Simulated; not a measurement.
# Charge state +2 of V_P in BP (F-43m)

How does the lattice of BP (F-43m) respond to V_P at charge +2, and which states lie at the filling edge? The model is a cell of 64 host atoms with 1 P taken out.

Program: an electronic-structure code. Level of theory: plane-wave PAW DFT, r2SCAN; relaxation and single points of a defect supercell at fixed charge in a uniform background. Results are calculated unless marked as measured.

## 1. The starting structure

The cell holds 63 atoms: 32 B and 31 P. Cell: a = 9.073 Å, b = 9.073 Å, c = 9.073 Å, α = 90.0°, β = 90.0°, γ = 90.0°. It derives from BP (space group F-43m). Nearest the centre at fractional (0.375, 0.375, 0.625): B26 at 1.96 Å, B41 at 1.96 Å, B12 at 1.96 Å, B56 at 1.96 Å, P14 at 3.21 Å, P13 at 3.21 Å, P15 at 3.21 Å, P7 at 3.21 Å. The cell carries charge +2.

Coordinates:

```xyz
63
Lattice="9.0727 0.0000 0.0000 0.0000 0.0000 -9.0727 0.0000 9.0727 0.0000" Properties=species:S:1:pos:R:3 pbc="T T T"
B     0.0000    0.0000    0.0000
B     0.0000    2.2682   -2.2682
B     2.2682    2.2682    0.0000
B     2.2682    0.0000   -2.2682
P     1.1341    1.1341   -1.1341
P     1.1341    3.4023   -3.4023
P     3.4023    3.4023   -1.1341
P     3.4023    1.1341   -3.4023
B     0.0000    4.5364    0.0000
B     0.0000    6.8046   -2.2682
B     2.2682    6.8046    0.0000
B     2.2682    4.5364   -2.2682
P     1.1341    5.6705   -1.1341
P     1.1341    7.9386   -3.4023
P     3.4023    7.9386   -1.1341
B     0.0000    0.0000   -4.5364
B     0.0000    2.2682   -6.8046
B     2.2682    2.2682   -4.5364
B     2.2682    0.0000   -6.8046
P     1.1341    1.1341   -5.6705
P     1.1341    3.4023   -7.9386
P     3.4023    3.4023   -5.6705
P     3.4023    1.1341   -7.9386
B     0.0000    4.5364   -4.5364
B     0.0000    6.8046   -6.8046
B     2.2682    6.8046   -4.5364
B     2.2682    4.5364   -6.8046
P     1.1341    5.6705   -5.6705
P     1.1341    7.9386   -7.9386
P     3.4023    7.9386   -5.6705
P     3.4023    5.6705   -7.9386
B     4.5364    0.0000    0.0000
B     4.5364    2.2682   -2.2682
B     6.8046    2.2682    0.0000
B     6.8046    0.0000   -2.2682
P     5.6705    1.1341   -1.1341
P     5.6705    3.4023   -3.4023
P     7.9386    3.4023   -1.1341
P     7.9386    1.1341   -3.4023
B     4.5364    4.5364    0.0000
B     4.5364    6.8046   -2.2682
B     6.8046    6.8046    0.0000
B     6.8046    4.5364   -2.2682
P     5.6705    5.6705   -1.1341
P     5.6705    7.9386   -3.4023
P     7.9386    7.9386   -1.1341
P     7.9386    5.6705   -3.4023
B     4.5364    0.0000   -4.5364
B     4.5364    2.2682   -6.8046
B     6.8046    2.2682   -4.5364
B     6.8046    0.0000   -6.8046
P     5.6705    1.1341   -5.6705
P     5.6705    3.4023   -7.9386
P     7.9386    3.4023   -5.6705
P     7.9386    1.1341   -7.9386
B     4.5364    4.5364   -4.5364
B     4.5364    6.8046   -6.8046
B     6.8046    6.8046   -4.5364
B     6.8046    4.5364   -6.8046
P     5.6705    5.6705   -5.6705
P     5.6705    7.9386   -7.9386
P     7.9386    7.9386   -5.6705
P     7.9386    5.6705   -7.9386
```

The host's dielectric constants go in as inputs: 9.31 for the electrons alone, 9.42 with the ions, computed on the host (DFPT, PBEsol, on the r2SCAN cell), and a cell off the functional's own equilibrium shifts the ionic part.

The cell's shortest repeat is 9.1 Å.

The total moment is held at 1 μB.

## 2. Relaxing the atoms, r2SCAN

Random displacements of about 0.05 Å break the site symmetry at the start, so that the relaxation can reach a distorted minimum if there is one. Forces are taken at one point at (¼, ¼, ¼). The cell holds 2 electrons fewer than the neutral one, with a uniform background that keeps it neutral on the whole. The electron count is odd, so at least one spin is unpaired; this run locks the moment at 1 μB.

Contents of qp2_M1.relax/input.yaml:

```yaml
crystal:
  lattice:
    - [4.53637082, 0.0, 0.0]
    - [0.0, 0.0, -4.53637082]
    - [0.0, 4.53637082, 0.0]
  atoms:
    - { symbol: B, position: [0.0, 0.0, 0.0] }
    - { symbol: B, position: [0.0, 0.5, 0.5] }
    - { symbol: B, position: [0.5, 0.0, 0.5] }
    - { symbol: B, position: [0.5, 0.5, 0.0] }
    - { symbol: P, position: [0.25, 0.25, 0.25] }
    - { symbol: P, position: [0.25, 0.75, 0.75] }
    - { symbol: P, position: [0.75, 0.25, 0.75] }
    - { symbol: P, position: [0.75, 0.75, 0.25] }
  supercell: [2, 2, 2]
  defects: [{ vacancy: 15 }]
total_charge: 2
basis:
  ecutwfc: 500
  xc_grid: 2
hamiltonian:
  xc: r2scan
  pseudopotentials: { kind: paw, paw: { folder: soft_1 } }
kpoints:
  mp_grid: { grid: [1, 1, 1], shift: [0.25, 0.25, 0.25] }
magnetization:
  spin_polarized: true
  initial_magnetization: 1
  spin_locking: { lock_magnetization: hard }
scf:
  occupations: { method: fixed }
  max_iter: 60
output:
  forces: true
  charged_corrections: { epsilon: 9.31, static_epsilon: 9.42 }
relax:
  f_tol: 0.02
  max_steps: 80
  random_displacement: { amplitude: 0.05, seed: 8447 }
checkpoint:
  write: "../qp2_M1.relax.run"
  compress: false
  write_wavefunctions: true
  write_every: 100000
```

Run with:

```sh
$ dft run input.yaml --threads 4 --pin off --max-ram 7536MiB --backend cpu --events-out ev --progress --plain --runs-dir out
```

Numbers of over 12 decimals in the logs are rounded to 6 here.

The program printed:

```text
[... repeated set-up lines and file paths are left out, and long positions are rounded to six places ...]
Warning: This run holds its total moment fixed (magnetization.spin_locking.lock_magnetization: hard) and mixes its density by anderson or broyden (scf.mixing.algorithm, typed or taken by auto). [...]
Engine: dft, aarch64-unknown-linux-gnu
Pseudopotentials: kind: paw
Pseudopotential: B, paw, valence charge 3, recommended cutoff 500 eV (meta_gga), soft_1/B.paw
Pseudopotential: P, paw, valence charge 5, recommended cutoff 500 eV (meta_gga), soft_1/P.paw
Functional definition: r2SCAN
  parameter k0 = 0.174
  parameter k1 = 0.065
  parameter a1 = 4.9479
  exchange = r2scan_x(k0 = k0, k1 = k1, a1 = a1)
  correlation = r2scan_c
Crystal: 63 atoms, lattice volume = 746.819 Å³
Basis set: ecut = 500 eV, 18949 PW (Γ), exchange–correlation on 144×144×144 points (8 copies of the dense FFT grid, shifted against one another)
Bands: 188, of which v1, the nominal top of the filled ones, is band 125 counted from 1 (124 counted from 0)
Symmetry: 1 space group operations
k-points: 1
Non-local potential: B, projectors of the file, l = 0: 2, l = 1: 2, l = 2: 1
Non-local potential: P, projectors of the file, l = 0: 2, l = 1: 2, l = 2: 1
PAW form: soft (Blöchl's): semilocal exchange-correlation on the pseudo side does not see the compensation charge
PAW frozen core: B, regenerated for the run's functional (the file was generated under x = pbe(κ = 0.804, μ = 0.219515), c = pbe(β = 0.066725))
PAW frozen core: P, regenerated for the run's functional (the file was generated under x = pbe(κ = 0.804, μ = 0.219515), c = pbe(β = 0.066725))
PAW one-centre angular grid: B, 302 points (default); XC on 223 of its mesh's 2233 points in the sphere
PAW one-centre angular grid: P, 302 points (default); XC on 160 Gauss nodes
Initial density: superposition of atomic densities (chi_scale 0.1, normalization cell)
Starting moments: Σ|m| = 1 μB on 63 of 63 sites
Initial wavefunctions: pseudopotential atomic-orbital guess
Functional: x = r2scan, c = r2scan; τ floored in thin density (d = 2e-4 eV/Å³)
SCF iter   1: F=—  HF=-28596.205665 eV  |F-HF|=—  |Δ(HF+E_count)|=         —  Δρ=4.27e-2 (↑4.23e-2 ↓4.27e-2)  dr2=6.03e1  dr2_τ=1.56e0  dr2_m=2.57e-2  M=1.000 μB ∫|m|=1.010 μB  β_m=1.20  ethr=3.10e-3  ⟨swp⟩=5.5  Hψ=1422  notcnv=0  defer=120
preconditioner: auto → Resta (q_TF=auto, 2.272 Å⁻¹)  ε∞=4.5  [insulator: Δε(μ)=0.064 eV  Ē_g=11.501 eV  n_scr=146 (ndim 8)  ℏωp=21.4 eV  f_vac=0.000  ε∞_Penn≈4.5]
spin=Collinear: Resta preconditioning applied to the charge; magnetization (m = ρ↑ − ρ↓) channel mixes plain (no charge-response kernel on spin).
SCF iter   2: F=—  HF=-28588.282103 eV  |F-HF|=—  |Δ(HF+E_count)|=    7.92e0  Δρ=2.95e-2 (↑2.95e-2 ↓2.87e-2)  dr2=2.52e1  dr2_τ=5.94e-2  dr2_m=3.00e-2  M=1.000 μB ∫|m|=1.081 μB  β_m=1.20  ethr=3.10e-3  ⟨swp⟩=2.5  Hψ=585  notcnv=0  defer=121  κ⁻¹=1.0e0(r=1)
SCF iter   3: F=—  HF=-28584.847000 eV  |F-HF|=—  |Δ(HF+E_count)|=    3.44e0  Δρ=1.27e-2 (↑1.21e-2 ↓1.27e-2)  dr2=4.14e0  dr2_τ=1.78e-2  dr2_m=2.95e-2  M=1.000 μB ∫|m|=1.464 μB  β_m=1.20  ethr=3.10e-3  ⟨swp⟩=3.0  Hψ=522  notcnv=0  defer=122  κ⁻¹=1.1e-1(r=2)
SCF iter   4: F=—  HF=-28584.735260 eV  |F-HF|=—  |Δ(HF+E_count)|=   1.12e-1  Δρ=5.11e-3 (↑5.02e-3 ↓5.11e-3)  dr2=8.06e-1  dr2_τ=2.35e-3  dr2_m=1.70e-3  M=1.000 μB ∫|m|=1.266 μB  β_m=1.20  ethr=1.66e-3  ⟨swp⟩=3.0  Hψ=609  notcnv=0  defer=122  κ⁻¹=1.1e-2(r=3)
SCF iter   5: F=—  HF=-28584.704560 eV  |F-HF|=—  |Δ(HF+E_count)|=   3.07e-2  Δρ=1.69e-3 (↑1.69e-3 ↓1.66e-3)  dr2=7.93e-2  dr2_τ=4.34e-4  dr2_m=2.04e-3  M=1.000 μB ∫|m|=1.152 μB  β_m=1.20  ethr=3.24e-4  ⟨swp⟩=3.5  Hψ=466  notcnv=0  defer=123  κ⁻¹=2.7e-3(r=4)
SCF iter   6: F=—  HF=-28584.724933 eV  |F-HF|=—  |Δ(HF+E_count)|=   2.04e-2  Δρ=7.50e-4 (↑7.49e-4 ↓7.50e-4)  dr2=1.12e-2  dr2_τ=2.22e-4  dr2_m=1.30e-4  M=1.000 μB ∫|m|=1.173 μB  β_m=1.20  ethr=3.19e-5  ⟨swp⟩=3.0  Hψ=483  notcnv=0  defer=123  κ⁻¹=3.4e-4(r=5)
SCF iter   7: F=—  HF=-28584.729374 eV  |F-HF|=—  |Δ(HF+E_count)|=   4.44e-3  Δρ=4.54e-4 (↑4.54e-4 ↓4.42e-4)  dr2=3.15e-3  dr2_τ=8.38e-5  dr2_m=3.91e-5  M=1.000 μB ∫|m|=1.200 μB  β_m=1.20  ethr=4.50e-6  ⟨swp⟩=3.0  Hψ=512  notcnv=0  defer=123  κ⁻¹=6.1e-5(r=6)
SCF iter   8: F=—  HF=-28584.731856 eV  |F-HF|=—  |Δ(HF+E_count)|=   2.48e-3  Δρ=1.75e-4 (↑1.75e-4 ↓1.67e-4)  dr2=5.31e-4  dr2_τ=8.83e-6  dr2_m=6.90e-6  M=1.000 μB ∫|m|=1.195 μB  β_m=1.20  ethr=1.27e-6  ⟨swp⟩=2.0  Hψ=567  notcnv=0  defer=123  κ⁻¹=9.8e-6(r=7)
SCF iter   9: F=—  HF=-28584.732186 eV  |F-HF|=—  |Δ(HF+E_count)|=   3.30e-4  Δρ=6.03e-5 (↑4.86e-5 ↓6.03e-5)  dr2=6.44e-5  dr2_τ=4.50e-7  dr2_m=2.69e-6  M=1.000 μB ∫|m|=1.189 μB  β_m=1.20  ethr=2.13e-7  ⟨swp⟩=2.0  Hψ=496  notcnv=0  defer=123  κ⁻¹=2.6e-6(r=8)
SCF iter  10: F=—  HF=-28584.732220 eV  |F-HF|=—  |Δ(HF+E_count)|=   3.48e-5  Δρ=1.88e-5 (↑1.72e-5 ↓1.88e-5)  dr2=7.36e-6  dr2_τ=1.54e-7  dr2_m=4.08e-7  M=1.000 μB ∫|m|=1.190 μB  β_m=1.20  ethr=4.02e-9  ⟨swp⟩=3.0  Hψ=1218  notcnv=0  κ⁻¹=6.6e-7(r=8)
SCF iter  11: F=—  HF=-28584.732221 eV  |F-HF|=—  |Δ(HF+E_count)|=   5.17e-7  Δρ=9.63e-6 (↑9.63e-6 ↓8.90e-6)  dr2=2.29e-6  dr2_τ=7.73e-8  dr2_m=2.59e-8  M=1.000 μB ∫|m|=1.191 μB  β_m=1.20  ethr=2.96e-9  ⟨swp⟩=4.0  Hψ=976  notcnv=0  κ⁻¹=4.9e-7(r=8)
SCF iter  12: F=-28584.732220 eV  HF=-28584.732220 eV  |F-HF|=1.21e-8  |Δ(HF+E_count)|=   8.31e-7  Δρ=4.10e-6 (↑4.10e-6 ↓4.07e-6)  dr2=3.95e-7  dr2_τ=1.39e-8  dr2_m=1.49e-8  M=1.000 μB ∫|m|=1.191 μB  ethr=9.22e-10  ⟨swp⟩=3.5  Hψ=791  notcnv=0
SCF 1 converged in 12 iterations: F = -28584.732220 eV  dr2 = 3.95e-7
  greatest PAW one-centre occupation: 0.765 electrons in one spin orbital (limit 2), on the P atom at site 14 (counted from 0), in its partial waves of l = 0
relax step   1: F+E_penalty+E_count = -28584.73222003 eV  Δ(F+E_penalty+E_count) = +0.000e0 eV  max|allowed force component| = 1.911e0 eV/Å  Δτ_max = 0.0000 Å  (12 SCF iters, dr2 threshold 1.00e-5 eV, accepted)
[... the SCF cycles and remarks between the steps are left out from here to the last step ...]
relax step   2: F+E_penalty+E_count = -28586.46592234 eV  Δ(F+E_penalty+E_count) = -1.734e0 eV  max|allowed force component| = 1.071e0 eV/Å  Δτ_max = 0.1207 Å  (7 SCF iters, dr2 threshold 1.00e-4 eV, accepted)
relax step   3: F+E_penalty+E_count = -28587.21316702 eV  Δ(F+E_penalty+E_count) = -7.472e-1 eV  max|allowed force component| = 6.342e-1 eV/Å  Δτ_max = 0.2000 Å  (10 SCF iters, dr2 threshold 7.17e-5 eV, accepted)
relax step   4: F+E_penalty+E_count = -28587.21694301 eV  Δ(F+E_penalty+E_count) = -3.776e-3 eV  max|allowed force component| = 5.981e-1 eV/Å  Δτ_max = 0.2000 Å  (8 SCF iters, dr2 threshold 1.00e-4 eV, accepted)
relax step   5: F+E_penalty+E_count = -28587.33083215 eV  Δ(F+E_penalty+E_count) = -1.139e-1 eV  max|allowed force component| = 2.223e-1 eV/Å  Δτ_max = 0.1745 Å  (8 SCF iters, dr2 threshold 1.00e-4 eV, accepted)
relax step   6: F+E_penalty+E_count = -28587.35476343 eV  Δ(F+E_penalty+E_count) = -2.393e-2 eV  max|allowed force component| = 1.396e-1 eV/Å  Δτ_max = 0.0931 Å  (9 SCF iters, dr2 threshold 6.83e-6 eV, accepted)
relax step   7: F+E_penalty+E_count = -28587.36201767 eV  Δ(F+E_penalty+E_count) = -7.254e-3 eV  max|allowed force component| = 1.384e-2 eV/Å  Δτ_max = 0.0367 Å  (8 SCF iters, dr2 threshold 2.69e-6 eV, accepted)
iter 1 solved again at ethr=1.46e-10 eV; its pass at ethr=3.10e-3 eV (dr2=3.63e-7 eV) is discarded
SCF iter   1: F=—  HF=-28587.362018 eV  |F-HF|=—  |Δ(HF+E_count)|=         —  Δρ=3.06e-6 (↑2.68e-6 ↓3.06e-6)  dr2=3.63e-7  dr2_τ=6.66e-10  dr2_m=5.89e-9  M=1.000 μB ∫|m|=1.332 μB  β_m=1.20  ethr=1.46e-10  ⟨swp⟩=1.0  Hψ=876  notcnv=0  defer=120
SCF iter   2: F=—  HF=-28587.362018 eV  |F-HF|=—  |Δ(HF+E_count)|=   7.85e-8  Δρ=2.15e-6 (↑2.08e-6 ↓2.15e-6)  dr2=2.10e-7  dr2_τ=3.12e-10  dr2_m=8.15e-10  M=1.000 μB ∫|m|=1.332 μB  β_m=1.20  ethr=1.46e-10  ⟨swp⟩=2.0  Hψ=425  notcnv=0  defer=120  κ⁻¹=1.0e0(r=1)
SCF iter   3: F=—  HF=-28587.362018 eV  |F-HF|=—  |Δ(HF+E_count)|=   5.52e-8  Δρ=8.38e-7 (↑8.38e-7 ↓7.98e-7)  dr2=2.78e-8  dr2_τ=1.33e-10  dr2_m=9.17e-10  M=1.000 μB ∫|m|=1.332 μB  β_m=1.20  ethr=4.02e-11  ⟨swp⟩=3.0  Hψ=1143  notcnv=0  κ⁻¹=1.8e-2(r=2)
SCF iter   4: F=-28587.362018 eV  HF=-28587.362018 eV  |F-HF|=7.06e-10  |Δ(HF+E_count)|=   7.30e-9  Δρ=5.13e-7 (↑5.13e-7 ↓4.85e-7)  dr2=1.27e-8  dr2_τ=3.04e-11  dr2_m=1.56e-10  M=1.000 μB ∫|m|=1.332 μB  ethr=1.12e-11  ⟨swp⟩=3.5  Hψ=786  notcnv=0
SCF 8 converged in 4 iterations: F = -28587.362018 eV  dr2 = 1.27e-8
relax step   8: F+E_penalty+E_count = -28587.36201780 eV  Δ(F+E_penalty+E_count) = -1.365e-7 eV  max|allowed force component| = 1.408e-2 eV/Å  Δτ_max = 0.0000 Å  (4 SCF iters, accepted)
NSCF: frozen V_eff on 1 k-points
the band table was solved once a step of the walk had ended and its energy, with any forces and stress, was formed, with the checks that follow a solve (2169 applications of the Hamiltonian). They found nothing against the state; [...]
iter 1 solved again at ethr=5.08e-12 eV; its pass at ethr=3.10e-3 eV (dr2=1.27e-8 eV) is discarded
SCF iter   1: F=—  HF=-28587.362018 eV  |F-HF|=—  |Δ(HF+E_count)|=         —  Δρ=5.13e-7 (↑5.13e-7 ↓4.85e-7)  dr2=1.27e-8  dr2_τ=3.04e-11  dr2_m=1.57e-10  M=1.000 μB ∫|m|=1.332 μB  β_m=1.20  ethr=5.08e-12  ⟨swp⟩=1.0  Hψ=1050  notcnv=0
SCF iter   2: F=-28587.362018 eV  HF=-28587.362018 eV  |F-HF|=3.71e-10  |Δ(HF+E_count)|=   1.15e-9  Δρ=3.89e-7 (↑3.89e-7 ↓3.65e-7)  dr2=7.51e-9  dr2_τ=1.20e-11  dr2_m=1.63e-11  M=1.000 μB ∫|m|=1.332 μB  ethr=5.08e-12  ⟨swp⟩=2.5  Hψ=634  notcnv=0
SCF 9 converged in 2 iterations: F = -28587.362018 eV  dr2 = 7.51e-9
NSCF: frozen V_eff on 1 k-points
the band table was solved once a step of the walk had ended and its energy, with any forces and stress, was formed, with the checks that follow a solve (1339 applications of the Hamiltonian). They found nothing against the state; [...]
SCF converged after 2 iterations
Stability not checked: this state was not tested for a lower state beside it, because the mixer in use, unlike msr1, does not test its closes by its own steps (another_mixer; see scf.mixing.algorithm and scf.lower_state_search)
Magnetization: 1.0000 μB (125.0000 up, 124.0000 down)
Absolute magnetization: 1.3366 μB (∫|ρ↑−ρ↓|, with the PAW one-centre terms)
Spin contamination: 0.0259 ħ² per cell (⟨S²⟩ above its minimum at these occupations)
Per-site moments (μB) at R_I (Å): [(-0.000339466, 0.809434), (0.00459142, 0.806541), (0.00459411, 0.806339), [... 60 left out ...]
Free energy (F): -28587.362018 eV
Harris-Foulkes:  -28587.362018 eV  (|F-HF|=3.71e-10)
Internal energy: -28587.362018 eV  (E = F + TS)
E sigma→0 (E₀):  -28587.362018 eV
Fermi energy:    8.289480 (↑ 8.289480, ↓ 8.263172) eV
--- Per-component energies (eV) ---
  E_band       = 512.501938
  E_kinetic    = 3748.470607
  E_local      = -2242.631195  (includes V_loc(G=0)·N_el)
  E_nonlocal   = 1211.889103
  E_hartree    = 672.557815
  E_xc         = -3154.086295
  E_vxc        = -3385.690903  (∫ρ·V_xc dr)
  E_paw        = -20092.685392  (= ΣΔE_a)
  E_vpaw       = -318.269978  (= ΣTr[D̂ρ^β])
  E_aug_tail   = 0.000009  (compensation charges beyond the density's cutoff)
  E_vtau       = 153.619530  (kinetic-family band-sum trace: ∫τ·v_τ [+ j·A + Jᵃ·Aᵃ] dr)
  E_ewald      = -8727.470409
  E_core_change = -3.406261  (= ΣΔE_core)
  E_smearing   = -0.000000  (= −TS)
  E_closure    = 0.000000  (closes the sum)
  E_deformation_potential = 31.841507  (in the stress; not in F)
  Σ components = -28587.362018   (vs F -28587.362018, Δ=0.00e0)
--- Forces (eV/Å), atoms counted from 1 ---
  atom   1  B     -0.00335528    -0.00544479     0.00194306
  atom   2  B     -0.00537665    -0.00663351     0.00822189
  [... 4 atoms left out ...]
  atom   7  P      0.00760596     0.01269674    -0.00812373
  [... 4 atoms left out ...]
  atom  12  B     -0.00321481    -0.01257968     0.00864113
  atom  13  P      0.00601484     0.00526377    -0.00208385
  atom  14  P      0.00107680    -0.00570825     0.00969172
  atom  15  P      0.00052080     0.00806255    -0.00335062
  [... 10 atoms left out ...]
  atom  26  B      0.00076359    -0.00294421    -0.00744231
  [... 1 atom left out ...]
  atom  28  P     -0.00110357     0.00152559     0.00281926
  [... 12 atoms left out ...]
  atom  41  B      0.00535652    -0.00006806    -0.00752715
  [... 2 atoms left out ...]
  atom  44  P      0.00381449    -0.00021039    -0.00170920
  [... 11 atoms left out ...]
  atom  56  B     -0.00055493     0.01407958    -0.00132144
  [... 7 atoms left out ...]
  max |Σ_I F_I| component: 2.42e-3 eV/Å
--- Charged-cell corrections in eV (Makov–Payne, q = +2.000 e, ε = 9.420) ---
  F (periodic)     = -28587.362018  (uncorrected; the corrections below are reported, never added to it)
  E_corr1          = +0.956087  (monopole, q²α_M/2εL)
  F Makov-Payne    = -28586.405931  (F + E_corr1; no measured alignment; for a localised charge, not one spread in a band: unchecked)
  no potential alignment in this run, which stands beside a crystal: run the host's input off dft write-host-input, and read the two finished runs by dft place-levels (neither reads a slab, a wire or a sheet, whose cell leaves a vacuum)
--- Band table (eV) ---
  k-point 0 ↑: bands = ["-7.0062", "-6.2832", "-6.2829", "-6.1418", [... 180 left out ...] "15.0303", "15.1083", "15.1087", "15.3564"]
  k-point 0 ↓: bands = ["-6.9914", "-6.2668", "-6.2665", "-6.1273", [... 180 left out ...] "15.0459", "15.1358", "15.1362", "15.3552"]
--- Relaxed structure (8 steps of the walk, 8 accepted, 0 SCFs on fresh bases) ---
  F+E_penalty+E_count = -28587.36201780 eV   max|allowed force component| = 1.408e-2 eV/Å
  atoms:
    - { symbol: B, position: [0.000107, -0.000820, -6.13674195324342e-5] }
    - { symbol: B, position: [-0.001086, 0.247514, 0.248711] }
    [... 4 atoms left out ...]
    - { symbol: P, position: [0.378177, 0.123736, 0.374457] }
    [... 4 atoms left out ...]
    - { symbol: B, position: [0.228653, 0.227757, 0.478509] }
    - { symbol: P, position: [0.124689, 0.123768, 0.628028] }
    - { symbol: P, position: [0.125360, 0.372104, 0.875274] }
    - { symbol: P, position: [0.373021, 0.124430, 0.875219] }
    [... 10 atoms left out ...]
    - { symbol: B, position: [0.233355, 0.516706, 0.767506] }
    [... 1 atom left out ...]
    - { symbol: P, position: [0.125391, 0.624496, 0.622821] }
    [... 12 atoms left out ...]
    - { symbol: B, position: [0.517710, 0.232390, 0.767555] }
    [... 2 atoms left out ...]
    - { symbol: P, position: [0.625411, 0.124489, 0.622806] }
    [... 11 atoms left out ...]
    - { symbol: B, position: [0.517793, 0.516882, 0.482977] }
    [... 7 atoms left out ...]
```

It took 3.8 min on 4 threads of Arm Neoverse V1, shared host; peak memory 2.4 GiB; 15 min of CPU time.

Step by step:

| step | energy less that of the first step (eV) | largest force component (eV/Å) |
| --- | --- | --- |
| 1 | 0.0000 | 1.9115 |
| 2 | -1.7337 | 1.0714 |
| 3 | -2.4809 | 0.6342 |
| 4 | -2.4847 | 0.5981 |
| 5 | -2.5986 | 0.2223 |
| 6 | -2.6225 | 0.1396 |
| 7 | -2.6298 | 0.0138 |
| 8 | -2.6298 | 0.0141 |

The atoms that moved most (Å, from the sites as typed, ahead of the random displacement, the mean shift of all atoms taken out):

| atom | dx | dy | dz | length |
| --- | --- | --- | --- | --- |
| B12 | -0.196 | -0.196 | 0.196 | 0.340 |
| B56 | 0.159 | -0.155 | -0.159 | 0.273 |
| B41 | 0.158 | 0.158 | 0.154 | 0.272 |
| B26 | -0.154 | 0.158 | -0.157 | 0.271 |
| P13 | -0.006 | 0.027 | 0.006 | 0.028 |
| P6 | -0.006 | -0.006 | -0.026 | 0.027 |
| P7 | 0.026 | -0.006 | 0.006 | 0.027 |
| P45 | 0.007 | 0.007 | -0.026 | 0.027 |

The largest force component ends at 0.0141 eV/Å, within the tolerance of 0.02 eV/Å. The energy fell by 2.63 eV, counted from the randomly displaced start.

The atoms nearest to the centre after the run:

| atom | distance (Å) |
| --- | --- |
| B26 | 2.231 |
| B56 | 2.235 |
| B41 | 2.241 |
| B12 | 2.305 |
| P28 | 3.202 |
| P22 | 3.204 |
| P14 | 3.207 |
| P37 | 3.209 |
| P15 | 3.213 |
| P30 | 3.213 |
| P6 | 3.213 |
| P44 | 3.214 |
| P60 | 3.215 |
| P13 | 3.218 |
| P7 | 3.219 |
| P45 | 3.220 |

[end of part 1 of 2]

[Logs are printed without paths, hosts, clocks, repeated set-up lines and the standing remarks that a program may print on its own settings, such as how far it seeks lower states.]

[Hosts, paths, dates, database ids (printed as entryN), source tags and the programs' standing remarks are cut or masked in the printed files.]

[A defect's name tells the site on which it was built; relaxed atoms can leave that site.]

[For some hosts the program warned that the k-mesh of the response run may be too coarse for force constants and the static dielectric constant; such warnings are not shown here.]
